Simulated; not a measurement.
# Cost against accuracy in the optics of InP

Aim: to see which settings the spectrum of InP depends on, and what each costs. The cell comes from an older database entry, whose edges can differ from later determinations, mostly by under a per cent.

Method: DFT, PBE, plane-wave PAW, default files, scalar-relativistic, independent-particle optical response without local fields.

The database entry behind the starting cell differs from later determinations by our own check (0.1 to 0.3 % short, probably kX units), so it need not match the best structure at ambient conditions.

### 1. The structure

It takes space group F-43m (No. 216, cubic). The conventional cell has a = 5.861 Å, b = 5.861 Å, c = 5.861 Å, α = 90.00°, β = 90.00°, γ = 90.00°. Nearest to In lie 4 P at 2.54 Å. P has 4 In at 2.54 Å nearest. Farther neighbours are not listed.

### 2. Spectrum

The spectrum is a sum over vertical transitions between filled and empty bands at the fixed density, so many empty bands are needed.

input.yaml

```yaml
crystal:
  lattice:
    - [0.0, 2.9305, 2.9305]
    - [2.9305, 0.0, 2.9305]
    - [2.9305, 2.9305, 0.0]
  atoms:
    - { symbol: In, position: [0.0, 0.0, 0.0] }
    - { symbol: P, position: [0.75, 0.75, 0.75] }
kpoints:
  mp_grid: { grid: [7, 7, 7] }
scf:
  occupations: { method: fixed }
hamiltonian:
  xc: pbe
  pseudopotentials: { kind: paw }
output:
  optics:
    e_range: [0, 20]
    de: 0.05
    sigma: 0.1
    nscf_kmesh: { grid: [8, 8, 8] }
    bands: { spectra_wanted_up_to: 20 }
```

On the command line:

```bash
$ dft run input.yaml --threads 4 --pin off --max-ram 8192MiB --backend cpu --events-out ev --progress --plain --runs-dir out
```

Numbers of over 12 decimals in the logs are rounded to 6 here.

Log:

```text
[...]
Crystal: 2 atoms, lattice volume = 50.333 Å³
Basis set: ecut = 420 eV, 941 PW (Γ)
Bands: 13, of which v1, the nominal top of the filled ones, is band 9 counted from 1 (8 counted from 0)
[...]
Space group: F-43m (ITA 216), of the structure as read, at distance tolerance 3.7e-5 Å
k-points: 20 of 343 (time reversal used)
[...]
preconditioner: auto → none  [insulator: Δε(μ)=0.702 eV  Ē_g=14.743 eV  n_scr=14 (ndim 8)  ℏωp=22.2 eV  f_vac=0.021  ε∞_Penn≈3.3]
[...]
SCF 1 converged in 8 iterations: F = -6353.978111 eV  dr2 = 9.78e-12
[...]
SCF converged after 8 iterations
Free energy (F): -6353.978111 eV
[...]
Fermi energy:    6.998129 eV
[...]
(head of the table of spectra)
# eps_inf(xx yy zz) = 11.395125 11.395125 11.395125
# eps_inf_bands = all
# eps_inf_summed_bands(xx yy zz) = 11.325031 11.325031 11.325031
# eps_inf_completed(xx yy zz) = 11.395125 11.395125 11.395125
# k_sum = mesh_cells
# eps2_relative_error = 0.0030
# eps_inf_relative_error = 0.0037
# f_sum_n_eff(xx yy zz) = 12.805332 12.805332 12.805332 of n_electrons = 18.000000
# f_sum_n_eff_momentum_only(xx yy zz) = 9.854239 9.854239 9.854239
# n_bands = 35
# n_bands_set_by = photon_energy
# valid_up_to_ev = 30.595000
# evaluated_top_ev = 47.900000
# all_electron_strengths = true
# band_completion = completed
# lanczos_steps = 7
# wanted_up_to_ev = 20.000000
# change_inside_cells = 0.0014 (estimated)
```

Elapsed: 6.1 s, on 4 threads of Arm Neoverse V1, shared host; peak memory 0.55 GiB.

This step gave:

| Item | Value |
| --- | --- |
| electronic dielectric constant ε∞, mean over x, y and z (by symmetry where fewer were run) | 11.40 |
| absorption onset, first axis (α over 10⁴ cm⁻¹, or the direct gap if that lies higher) | 0.8228 eV |
| main peak of Im epsilon, first axis | 4.297 eV |
| centre of weight of the strongest loss peak in the window | 14.12 eV |
| photocurrent from vertical transitions in a film 500 nm thick on a perfect mirror (two passes), AM1.5G, no front reflection, all carriers collected | 54.07 mA/cm² |
| least direct gap on the mesh | 0.7148 eV |
| bands summed | 35 |
| spectra valid up to | 30.59 eV |
| program's estimate of the k-sum error in Im epsilon | 0.3 % |
| electrons in the f-sum | 12.81 |

The Im ε, any direction has structure finer than the step of the table below, so its rows give means over 1 eV, whole bins alone (the curve runs from 0 to 20 eV). Peaks (eV: height): 2.5: 12.6, 4.3: 32.4, 5.6: 12.7.

The Im ε, any direction by photon energy; means over each step:

photon energy (eV), Im ε, any direction and a bar:
```
        1        1.1 ##
        2        4.2 #######
        3       10.2 #################
        4       17.9 ##############################
        5       11.7 ####################
        6        8.5 ##############
        7        3.9 ######
        8        2.5 ####
        9        1.5 ##
       10        1.1 ##
       11        0.7 #
       12        0.5 #
       13        0.4 
       14        0.2 
       15        0.2 
       16        0.2 
       17        0.3 
       18        0.3 
       19        0.4
```

### 3. Spin-orbit coupling

Spin-orbit coupling splits p, d and f bands, most on heavy atoms, and doubles the states to solve for.

This step: DFT, PBE, plane-wave PAW, default files, with spin-orbit coupling, independent-particle optical response without local fields.

Edit input.yaml of step 2 so:

```diff
@@ -14,3 +14,6 @@
   xc: pbe
-  pseudopotentials: { kind: paw }
+  pseudopotentials: { kind: paw_fr }
+magnetization:
+  noncollinear: true
+  spin_orbit: true
 output:
```

Log:

```text
[...]
Crystal: 2 atoms, lattice volume = 50.333 Å³
Basis set: ecut = 420 eV, 941 PW (Γ)
Bands: 26, of which v1, the nominal top of the filled ones, is band 18 counted from 1 (17 counted from 0)
[...]
k-points: 20 of 343 (time reversal used)
[...]
SCF 1 converged in 9 iterations: F = -6355.904513 eV  dr2 = 5.15e-13
[...]
SCF converged after 9 iterations
Magnetization: |M| = 0.0000 μB,  M = (+0.0000, +0.0000, +0.0000) μB
[...]
Free energy (F): -6355.904513 eV
[...]
Fermi energy:    7.027061 eV
[...]
(head of the table of spectra)
# eps_inf(xx yy zz) = 11.400473 11.400473 11.400473
# eps_inf_bands = all
# eps_inf_summed_bands(xx yy zz) = 11.330415 11.330415 11.330415
# eps_inf_completed(xx yy zz) = 11.400473 11.400473 11.400473
# k_sum = mesh_cells
# eps2_relative_error = 0.0027
# eps_inf_relative_error = 0.0037
# f_sum_n_eff(xx yy zz) = 12.810682 12.810682 12.810682 of n_electrons = 18.000000
# f_sum_n_eff_momentum_only(xx yy zz) = 9.856875 9.856875 9.856875
# n_bands = 70
# n_bands_set_by = photon_energy
# valid_up_to_ev = 30.607853
# evaluated_top_ev = 48.300000
# all_electron_strengths = true
# band_completion = completed
# lanczos_steps = 7
# wanted_up_to_ev = 20.000000
# change_inside_cells = 0.0014 (estimated)
```

Elapsed: 38 s, on 4 threads; peak memory 1 GiB.

This step gave:

* absorption onset, first axis (α over 10⁴ cm⁻¹, or the direct gap if that lies higher): 0.8275 eV
* main peak of Im epsilon, first axis: 4.300 eV
* centre of weight of the strongest loss peak in the window: 14.10 eV
* photocurrent from vertical transitions in a film 500 nm thick on a perfect mirror (two passes), AM1.5G, no front reflection, all carriers collected: 54.35 mA/cm²
* least direct gap on the mesh: 0.6867 eV
* bands summed: 70
* spectra valid up to: 30.61 eV
* program's estimate of the k-sum error in Im epsilon: 0.27 %

The Im ε has structure finer than the step of the table below, so its rows give means over 0.5 eV, whole bins alone (the curve runs from 0 to 20 eV). Peaks (eV: height): base run 2.55: 12.6, 4.30: 32.4, 5.60: 12.7; spin-orbit coupling 2.60: 12.3, 4.30: 31.9.

The runs together. The Im ε by photon energy; means over each step:

```
photon energy (eV)  base run  spin-orbit coupling
               0.5    0.0668               0.0758
               1.0      1.27                 1.25
               1.5      2.01                 2.01
               2.0      3.29                 3.34
               2.5      10.1                 10.0
               3.0      10.0                 10.0
               3.5      8.61                 8.65
               4.0      17.9                 18.0
               4.5      21.3                 21.1
               5.0      11.0                 11.1
               5.5      10.6                 10.6
               6.0      8.17                 7.99
               6.5      5.27                 5.31
               7.0      3.76                 3.78
               7.5      2.99                 2.99
               8.0      2.39                 2.39
               8.5      2.06                 2.06
               9.0      1.44                 1.45
               9.5      1.36                 1.36
              10.0      1.13                 1.13
              10.5     0.823                0.827
              11.0     0.620                0.627
              11.5     0.559                0.555
              12.0     0.467                0.471
              12.5     0.450                0.453
              13.0     0.406                0.407
              13.5     0.271                0.274
              14.0     0.217                0.220
              14.5     0.215                0.215
              15.0     0.175                0.179
              15.5     0.166                0.191
              16.0     0.235                0.249
              16.5     0.298                0.298
              17.0     0.322                0.266
              17.5     0.250                0.272
              18.0     0.222                0.289
              18.5     0.389                0.309
              19.0     0.357                0.421
              19.5     0.397                0.340
```

ε∞ stays at 11.4, the least direct gap goes from 0.715 to 0.687 eV, the onset goes from 0.823 to 0.828 eV and the main peak stays at 4.30 eV, at 6.2 times the base run's time.

### 4. Outcome

| Item | Value |
| --- | --- |
| electronic dielectric constant ε∞, mean over x, y and z (by symmetry where fewer were run) (independent particles) | 11.4 |
| absorption onset, first axis (α over 10⁴ cm⁻¹, or the direct gap if that lies higher) | 0.823 eV |
| main peak of Im epsilon, first axis | 4.30 eV |
| centre of weight of the strongest loss peak in the window, first axis | 14.1 eV |
| photocurrent from vertical transitions in a film 500 nm thick on a perfect mirror (two passes), AM1.5G, no front reflection, all carriers collected | 54.1 mA/cm² |

What this shows: ε∞ changes by under 1 % in “spin-orbit coupling”. The absorption coefficient passes 10⁴ cm⁻¹ at 0.82 eV, in the infrared, so it absorbs across the visible. Excitons and phonon-assisted transitions are missing, and so are local fields; PBE gaps are as a rule too small, which pulls the onset down and ε∞ up. In the base run ε includes the program's bounded estimate of what the bands above those summed add. Spin-orbit coupling is left out of the base run although heavy atoms are present.

[Logs are printed without paths, hosts, clocks, repeated set-up lines and the standing remarks that a program may print on its own settings, such as how far it seeks lower states.]

[Hosts, paths, dates, database ids (printed as entryN), source tags and the programs' standing remarks are cut or masked in the printed files.]
